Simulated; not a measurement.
# ZrO2 (P4_2/nmc): the gap up the ladder of methods, part 2 of 2

What gap does each level of theory give for ZrO2 (P4_2/nmc), and in what time?

Density functionals, hybrids and G0W0, plane waves, PAW. Known limits of the many-body steps: finite bands, screening cutoff and k mesh; no spin-orbit coupling in G0W0.

So far. Step 5 (HSE06 on the 4×4×4 mesh): Over mesh and listed points the gap is 5.681 eV, from k = (0.000, 0.000, 0.500) to k = Γ. The least direct gap found is 5.775 eV, at k = Γ. HSE06 against PBE: 5.681 − 4.019 = +1.662 eV. The runs also differ in mesh (6×6×4 and 4×4×4), and the valence top lies at another k point, so how much of this comes from the functional alone is not known. Step 6 (PBE0 on the 4×4×4 mesh): Over mesh and listed points the gap is 6.441 eV, from k = (0.500, 0.500, 0.500) to k = Γ.

In doubt: masses and optical values from hybrid runs of this build are listed as unsure (steps 9, 10), which bears on the screening that GW takes from such a start.

**7. DDH-PBE0 on the 4×4×4 mesh**

The input asks for a share of exact exchange of one over the crystal's ε∞, which the program works out first.

This step: DFT, dielectric-dependent PBE0 (fraction 1/eps_inf of PBE), plane waves, PAW; PAW set soft_1.

Input file input.yaml:

```yaml
crystal:
  lattice:
    - [3.5961, 0.0, 0.0]
    - [0.0, 3.5961, 0.0]
    - [0.0, 0.0, 5.177]
  atoms:
    - { symbol: Zr, position: [0.0, 0.0, 0.0] }
    - { symbol: Zr, position: [0.5, 0.5, 0.5] }
    - { symbol: O, position: [0.0, 0.5, 0.203] }
    - { symbol: O, position: [0.0, 0.5, 0.703] }
    - { symbol: O, position: [0.5, 0.0, 0.297] }
    - { symbol: O, position: [0.5, 0.0, 0.797] }
  host: atoms
kpoints:
  mp_grid: { grid: [4, 4, 4] }
  band_path:
    path:
      - [0.0, 0.0, 0.0]
      - [0.0, 0.5, 0.0]
      - [0.5, 0.5, 0.0]
      - [0.0, 0.0, 0.5]
      - [0.0, 0.5, 0.5]
      - [0.5, 0.5, 0.5]
      - [0.2, 0.2, 0.0]
    npoints: 1
hamiltonian:
  xc:
    exchange: pbe
    correlation: pbe
    exx: { coeff: inverse_dielectric }
  pseudopotentials: { kind: paw, paw: { folder: soft_1 } }
scf:
  occupations: { method: fixed }
  n_extra_bands: 6
output:
  eigenvalues: true
```

The run is started by

```
dft run input.yaml --threads 3 --pin off --max-ram 92160MiB --backend cuda --events-out ev --progress --plain --runs-dir out --devices 1 --max-vram 13GiB
```

Numbers of over 12 decimals in the logs are rounded to 6 here.

The program printed:

```text
[...]
the fraction of exact exchange is that of a crystal of Zr2O4
GPUs: using 1 of 1 available (devices: 1).
[...]
a weight of exact exchange comes from the crystal, and the text's number only plans the run
Solving k-mesh 4×4×2 for the fraction of exact exchange
[...]
Fermi energy:    10.226230 eV
[...]
--- Band table (eV; the first three rows and the last of 18) ---
  k-point 0: bands = [... 20 lower, 9.7118, 10.1104, 10.1347, 10.1347, 15.9826, 16.4983, 17.1309, 17.3529, ... 2 higher]
  k-point 1: bands = [... 20 lower, 9.3606, 9.3606, 10.1806, 10.1806, 16.1543, 16.7470, 17.1160, 17.2148, ... 2 higher]
  k-point 2: bands = [... 20 lower, 9.6869, 9.6869, 10.2262, 10.2262, 16.6037, 16.6037, 17.1754, 17.1754, ... 2 higher]
  k-point 17: bands = [... 20 lower, 8.7857, 8.7857, 10.2249, 10.2249, 17.2263, 17.2263, 17.6188, 17.6188, ... 2 higher]
[key lines of the parts left out:]
Free energy (F): -10650.835731 eV
```

Wall time 28 s (1 × NVIDIA H100 80GB HBM3 (shared by 6 runs) with 3 threads of AMD EPYC 7R13 (Zen 3), shared host); peak memory 1.3 GiB.

This step gave:

| Quantity | Value |
| --- | --- |
| gap | 5.751 eV |
| valence top at | k = (0.200, 0.200, 0.000) |
| conduction bottom at | Γ |
| least direct gap | 5.848 eV |
| exact-exchange fraction | 0.1805 |

Over mesh and listed points the gap is 5.751 eV, from k = (0.200, 0.200, 0.000) to k = Γ. The least direct gap found is 5.848 eV, at k = Γ. On the 4×4×4 mesh alone the same run gives 5.756 eV, so that mesh misses an edge of DDH-PBE0: 5.756 − 5.751 = +0.005 eV. DDH-PBE0 against PBE0: 5.751 − 6.441 = −0.690 eV. Mesh, set of files and cutoff are the same, but the valence top lies at another k point, so this need not be the shift of one pair of states.

**8. G0W0@PBE, 6×6×4 mesh, 530 empty bands, screening to 230 eV, PAW set soft_1 files**

G0W0 replaces the xc potential by a self-energy built once from the orbitals of the start. Levels are corrected in the window of bands that the input names, at points of the mesh.

This step: G0W0 on PBE, plane waves, PAW; PAW set soft_1.

Input file input.yaml:

```yaml
crystal:
  lattice:
    - [3.5961, 0.0, 0.0]
    - [0.0, 3.5961, 0.0]
    - [0.0, 0.0, 5.177]
  atoms:
    - { symbol: Zr, position: [0.0, 0.0, 0.0] }
    - { symbol: Zr, position: [0.5, 0.5, 0.5] }
    - { symbol: O, position: [0.0, 0.5, 0.203] }
    - { symbol: O, position: [0.0, 0.5, 0.703] }
    - { symbol: O, position: [0.5, 0.0, 0.297] }
    - { symbol: O, position: [0.5, 0.0, 0.797] }
kpoints:
  mp_grid: { grid: [6, 6, 4] }
hamiltonian:
  xc: pbe
  pseudopotentials: { kind: paw, paw: { folder: soft_1 } }
scf:
  occupations: { method: fixed }
gw:
  n_empty_bands: 530
  ecut_chi: 230.0
  qp_bands: [v2, c2]
  qp_kpoints: band_edges
  screening: { model: contour_deformation }
```

The program printed:

```text
GPUs: using 1 of 1 available (devices: 1).
[...]
GPU FFT provider: cuFFT
GPU libraries: cuBLAS 13.8.2, cuFFT 12.4.0, cuSOLVER 12.3.4
Crystal: 6 atoms, lattice volume = 66.949 Å³
Basis set: ecut = 420 eV, 1297 PW (Γ)
Bands: 30, of which v1, the nominal top of the filled ones, is band 24 counted from 1 (23 counted from 0)
Symmetry: 16 space group operations
[...]
k-points: 30 of 144
[...]
1    26     16.0377   -11.3616    -5.2779   -17.4059  0.7913    16.8107    16.8041  root
[...]
29    23     11.2334   -26.1837     4.1885   -21.2630  0.7573    10.4950    10.5012  root
    29    24     11.2334   -26.1837     4.1885   -21.2630  0.7573    10.4950    10.5012  root
    29    25     16.4407   -11.4270    -5.9533   -18.2860  0.7827    17.3574    17.3464  root
    29    26     16.4407   -11.4270    -5.9533   -18.2860  0.7827    17.3574    17.3464  root
[key lines of the parts left out:]
SCF converged after 7 iterations
Free energy (F): -10647.875938 eV
Fermi energy:    11.253688 eV
```

It took 1.9 min on 1 × NVIDIA H100 80GB HBM3 (shared by 6 runs) with 3 threads; peak memory 2.6 GiB.

Numbers from this step:

| Property | Result |
| --- | --- |
| bands summed | 554 |
| RPA ε∞ on this mesh (eigenvalues) | 4.927, 5.489, 5.489 |
| plane waves in the screening matrix | 521 |
| G0W0 gap over the corrected points | 5.593 eV |
| k of the valence top | 0.1667, 0.1667, 0 |
| k of the conduction bottom | 0, 0, 0 |
| starting gap on the mesh | 4.034 eV |
| Z at the valence top | 0.7546 |
| Z at the conduction bottom | 0.8028 |
| least direct G0W0 gap over the corrected points | 5.701 eV |

Over 25 of 30 irreducible mesh points the G0W0 gap is 5.593 eV, from k = (0.167, 0.167, 0.000) to k = Γ. The PBE gap of this run on the mesh is 4.034 eV. The two states that bound the G0W0 gap lie that far apart at the start, so the correction of the gap is 5.593 − 4.034 = +1.559 eV.

**9. G0W0@HSE06, 6×6×4 mesh, 246 empty bands, screening to 138 eV, PAW set soft_1 files**

This step: G0W0 on HSE06, plane waves, PAW; PAW set soft_1.

input.yaml: that of step 8 with these lines changed.

```diff
@@ -15,3 +15,3 @@
 hamiltonian:
-  xc: pbe
+  xc: hse06
   pseudopotentials: { kind: paw, paw: { folder: soft_1 } }
@@ -20,4 +20,4 @@
 gw:
-  n_empty_bands: 530
-  ecut_chi: 230.0
+  n_empty_bands: 246
+  ecut_chi: 138
   qp_bands: [v2, c2]
```

The program printed:

```text
GPUs: using 1 of 1 available (devices: 1).
[...]
GPU FFT provider: cuFFT
GPU libraries: cuBLAS 13.8.2, cuFFT 12.4.0, cuSOLVER 12.3.4
Crystal: 6 atoms, lattice volume = 66.949 Å³
Basis set: ecut = 420 eV, 1297 PW (Γ)
Bands: 30, of which v1, the nominal top of the filled ones, is band 24 counted from 1 (23 counted from 0)
Symmetry: 16 space group operations
[...]
k-points: 30 of 144
[...]
1    25     16.0610   -10.2539    -5.1377   -15.9756  0.8309    16.6475    16.6450  root
     1    26     16.6413   -10.7766    -4.7873   -16.1368  0.8250    17.2167    17.2143  root
[...]
29    23     10.2015   -26.2668     4.0622   -22.3674  0.7938    10.3641    10.3644  root
    29    24     10.2015   -26.2668     4.0622   -22.3674  0.7938    10.3641    10.3644  root
    29    25     17.1495   -10.9976    -5.3878   -17.0191  0.8170    17.7869    17.7833  root
    29    26     17.1495   -10.9976    -5.3878   -17.0191  0.8170    17.7869    17.7833  root
[key lines of the parts left out:]
Free energy (F): -10652.233154 eV
Fermi energy:    10.206886 eV
```

Elapsed: 72 s, on 1 × NVIDIA H100 80GB HBM3 (shared by 6 runs) with 3 threads; peak memory 2 GiB.

Numbers from this step:

```
bands summed                                    : 270
RPA ε∞ on this mesh (eigenvalues)               : 3.969, 4.309, 4.309
plane waves in the screening matrix             : 237
G0W0 gap over the corrected points              : 6.100 eV
k of the valence top                            : -0.5, -0.5, -0.5
k of the conduction bottom                      : 0, 0, 0
starting gap on the mesh                        : 5.680 eV
Z at the valence top                            : 0.7938
Z at the conduction bottom                      : 0.8326
least direct G0W0 gap over the corrected points : 6.228 eV
```

Over 24 of 30 irreducible mesh points the G0W0 gap is 6.100 eV, from k = (-0.500, -0.500, -0.500) to k = Γ. The HSE06 gap of this run on the mesh is 5.680 eV. Other states bound it: the two that bound the G0W0 gap lie 5.685 eV apart in HSE06, so state for state the correction is 6.100 − 5.685 = +0.415 eV, while gap against gap it is 6.100 − 5.680 = +0.420 eV. G0W0@HSE06 against G0W0@PBE with 270 bands (a further run, in the table below): 6.100 − 5.503 = +0.597 eV. Mesh, set of files and cutoffs are the same, but the valence top lies at another k point, so this need not be the shift of one pair of states.

**10. G0W0@PBE0, 6×6×4 mesh, 246 empty bands, screening to 138 eV, PAW set soft_1 files**

This step: G0W0 on PBE0, plane waves, PAW; PAW set soft_1.

input.yaml: that of step 9 with these lines changed.

```diff
@@ -15,3 +15,3 @@
 hamiltonian:
-  xc: hse06
+  xc: pbe0
   pseudopotentials: { kind: paw, paw: { folder: soft_1 } }
```

The program printed:

```text
GPUs: using 1 of 1 available (devices: 1).
[...]
GPU FFT provider: cuFFT
GPU libraries: cuBLAS 13.8.2, cuFFT 12.4.0, cuSOLVER 12.3.4
Crystal: 6 atoms, lattice volume = 66.949 Å³
Basis set: ecut = 420 eV, 1297 PW (Γ)
Bands: 30, of which v1, the nominal top of the filled ones, is band 24 counted from 1 (23 counted from 0)
Symmetry: 16 space group operations
[...]
k-points: 30 of 144
[...]
1    25     16.4376   -10.2382    -5.0120   -15.5720  0.8397    16.7600    16.7593  root
     1    26     17.0236   -10.7589    -4.6609   -15.7232  0.8343    17.3277    17.3271  root
[...]
29    23      9.8226   -26.2790     3.9457   -22.7639  0.8036    10.2520    10.2532  root
    29    24      9.8226   -26.2790     3.9457   -22.7639  0.8036    10.2520    10.2532  root
    29    25     17.5376   -10.9817    -5.2455   -16.6023  0.8270    17.9138    17.9128  root
    29    26     17.5376   -10.9817    -5.2455   -16.6023  0.8270    17.9138    17.9128  root
[key lines of the parts left out:]
Free energy (F): -10652.049451 eV
Fermi energy:    9.823399 eV
```

Elapsed: 67 s, on 1 × NVIDIA H100 80GB HBM3 (shared by 6 runs) with 3 threads; peak memory 2 GiB; 89 s of CPU time.

This step gave:

```yaml
bands_summed: 270
rpa_eps_infinity_on_this_mesh_eigenvalues: 3.770, 4.072, 4.072
plane_waves_in_the_screening_matrix: 237
g0w0_gap_over_the_corrected_points: 6.323 eV
k_of_the_valence_top: -0.5, -0.5, -0.5
k_of_the_conduction_bottom: 0, 0, 0
starting_gap_on_the_mesh: 6.437 eV
z_at_the_valence_top: 0.8036
z_at_the_conduction_bottom: 0.8412
least_direct_g0w0_gap_over_the_corrected_points: 6.455 eV
```

Over 24 of 30 irreducible mesh points the G0W0 gap is 6.323 eV, from k = (-0.500, -0.500, -0.500) to k = Γ. The PBE0 gap of this run on the mesh is 6.437 eV. The two states that bound the G0W0 gap lie that far apart at the start, so the correction of the gap is 6.323 − 6.437 = −0.114 eV. G0W0@PBE0 against G0W0@HSE06 with 270 bands: 6.323 − 6.100 = +0.223 eV, with the same mesh, files and cutoffs, and both edges at the same k points.

**11. Gap and time by level**

Each gap is the least one over the points named; times are wall times on shared hosts, not benchmarks. A G0W0 time includes the run's own self-consistent start. Runs with listed points see these and the mesh alone, so an edge that moves elsewhere is missed. Rows marked * are further runs, not shown as steps, whose inputs differ from the G0W0 step on the same start in the columns given; solver thresholds can differ too. Symmetry makes (0.500, 0.500, 0.500) and (-0.500, -0.500, -0.500) one point.

```csv
level,mesh,"files, cutoff","bands summed, screening",points,gap (eV),valence top,conduction bottom,least direct gap (eV),time
LDA,6×6×4,"soft_1 PAW, 420 eV",-,mesh and listed points,3.913,"(0.200, 0.200, 0.000)",Γ,4.029,5.1 s
PBE,6×6×4,"soft_1 PAW, 420 eV",-,mesh and path,4.019,"(0.200, 0.200, 0.000)",Γ,4.135,8.2 s
PBE+SOC,6×6×4,"soft_1 PAW, 420 eV",-,mesh and listed points,4.018,"(0.200, 0.200, 0.000)",Γ,4.120,20 s
HSE06,4×4×4,"soft_1 PAW, 420 eV",-,mesh and listed points,5.681,"(0.000, 0.000, 0.500)",Γ,5.775,25 s
PBE0,4×4×4,"soft_1 PAW, 420 eV",-,mesh and listed points,6.441,"(0.500, 0.500, 0.500)",Γ,6.534,17 s
DDH-PBE0,4×4×4,"soft_1 PAW, 420 eV",-,mesh and listed points,5.751,"(0.200, 0.200, 0.000)",Γ,5.848,28 s
G0W0@PBE*,6×6×4,"soft_1 PAW, 420 eV","111, 69 eV",25 of 30 irreducible mesh points,5.464,"(-0.500, -0.500, -0.500)",Γ,5.583,39 s
G0W0@PBE*,6×6×4,"soft_1 PAW, 420 eV","270, 138 eV",25 of 30 irreducible mesh points,5.503,"(0.167, 0.167, 0.000)",Γ,5.614,44 s
G0W0@PBE,6×6×4,"soft_1 PAW, 420 eV","554, 230 eV",25 of 30 irreducible mesh points,5.593,"(0.167, 0.167, 0.000)",Γ,5.701,1.9 min
G0W0@PBE*,4×4×2,"soft_1 PAW, 420 eV","270, 138 eV",11 of 12 irreducible mesh points,5.491,"(-0.500, -0.500, -0.500)",Γ,5.611,17 s
G0W0@HSE06,6×6×4,"soft_1 PAW, 420 eV","270, 138 eV",24 of 30 irreducible mesh points,6.100,"(-0.500, -0.500, -0.500)",Γ,6.228,72 s
G0W0@PBE0,6×6×4,"soft_1 PAW, 420 eV","270, 138 eV",24 of 30 irreducible mesh points,6.323,"(-0.500, -0.500, -0.500)",Γ,6.455,67 s
```

**12. Outcome**

```
LDA, over mesh and listed points                                   : 3.913 eV
PBE, over mesh and path                                            : 4.019 eV
PBE+SOC, over mesh and listed points                               : 4.018 eV
HSE06, over mesh and listed points                                 : 5.681 eV
PBE0, over mesh and listed points                                  : 6.441 eV
DDH-PBE0, over mesh and listed points                              : 5.751 eV
G0W0@PBE (554 bands, 6×6×4), over 25 of 30 irreducible mesh points : 5.593 eV
G0W0@HSE06, over 24 of 30 irreducible mesh points                  : 6.100 eV
G0W0@PBE0, over 24 of 30 irreducible mesh points                   : 6.323 eV
known limits                                                       : finite bands, screening cutoff and k mesh; no spin-orbit coupling in G0W0
```

**Reading.** The rows run from 3.913 eV (LDA) to 6.441 eV (PBE0). They differ in mesh, bands and screening cutoff of G0W0 and the points over which the gap was sought as well as in level, so only pairs that share these are like for like. PBE against LDA: 4.019 − 3.913 = +0.106 eV, with the same mesh, files and cutoff, and both edges at the same k points. PBE+SOC against PBE: 4.018 − 4.019 = −0.001 eV, with the same mesh, set of files (read in its fully relativistic form for the spin-orbit run) and cutoff, and both edges at the same k points. The spin-orbit run sees mesh and listed points alone, so its gap is an upper bound: the coupling can move an edge off these points, and the change over the zone, its sign included where it is small, is not known. G0W0@PBE0 against G0W0@HSE06 with 270 bands: 6.323 − 6.100 = +0.223 eV, with the same mesh, files and cutoffs, and both edges at the same k points. The dielectric-dependent hybrid took 0.180 of exact exchange, against 0.25 in PBE0. G0W0@PBE (554 bands, 6×6×4) moves the gap of its own start on the mesh by 5.593 − 4.034 = +1.559 eV, between the same two levels. Over mesh and path, PBE puts the valence top at k = (0.200, 0.200, 0.000), where no G0W0 correction was computed. The G0W0 gap over the whole zone is therefore not known from this run; at its settings it can only be equal to or under the 5.593 eV found, and no correction is carried over from another point. For the start itself the gap is 4.019 eV over mesh and path and 4.034 eV on the mesh of the G0W0 run. G0W0@HSE06 moves the gap of its own start on the mesh by 6.100 − 5.680 = +0.420 eV, with other states at the edges (they lie 5.685 eV apart at the start). Both edges that HSE06 shows over mesh and listed points lie at k points where levels were corrected. G0W0 has the valence top at another k point than that. Levels at other points were not corrected, so a lower G0W0 gap elsewhere in the zone is not ruled out. G0W0@PBE0 moves the gap of its own start on the mesh by 6.323 − 6.437 = −0.114 eV, between the same two levels. Both edges that PBE0 shows over mesh and listed points lie at k points where levels were corrected. Levels at other points were not corrected, so a lower G0W0 gap elsewhere in the zone is not ruled out. What spin-orbit coupling does to the G0W0 levels was not computed, so no sum with the G0W0 gap is formed. For G0W0@PBE: from 111 bands and 69 eV to 554 bands and 230 eV the gap moves by 5.593 − 5.464 = +0.129 eV (rung by rung 5.464, 5.503, 5.593 eV); bands and screening cutoff rise together, so their parts are not told apart. The states that bound the gap change along the series, so no limit is drawn and it is not known. The other G0W0 rows are shown at one basis each (270 bands), so their distance from the limit is not known here. With the 4×4×2 mesh in place of the 6×6×4 mesh and all else as in the G0W0@PBE row with 270 bands, the gap differs by 5.491 − 5.503 = −0.012 eV, and that of the start by 4.026 − 4.034 = −0.008 eV; an edge lies at another k point, so this need not be the shift of one pair of states. The G0W0 runs are scalar-relativistic. G0W0@PBE runs of this series with other atomic data on the same mesh, not shown as steps, give 5.508 eV (hard PAW, 930 eV, 270 bands, screening to 138 eV; the table's row with the same empty bands and screening cutoff has 5.503 eV); where bands and cutoffs differ too, the part of the files is not isolated.

[Paths, hosts, dates, memory and timing lines, banners, echoed tables and standing remarks are left out of the program output.]

[Logs are printed without paths, hosts, clocks, repeated set-up lines and the standing remarks that a program may print on its own settings, such as how far it seeks lower states.]

[Runs of the session that timed out or met a known fault of the program may be left out.]

[Cells called generated may have been cut or substituted from an entry of the Crystallography Open Database or the Materials Project.]

[Hosts, paths, dates, database ids (printed as entryN), source tags and the programs' standing remarks are cut or masked in the printed files.]

[Where an RPA ε∞ is given, it is that of the G0W0 mesh and is not shown converged in it. Names of k-points follow the symmetry that the program found, which can be lower than the space group named. Band edges on a path are those of the sampled points; other points can move an edge, and change direct to indirect where valleys lie close.]

[Hybrid gaps are those of their k-mesh and are not shown converged in it.]
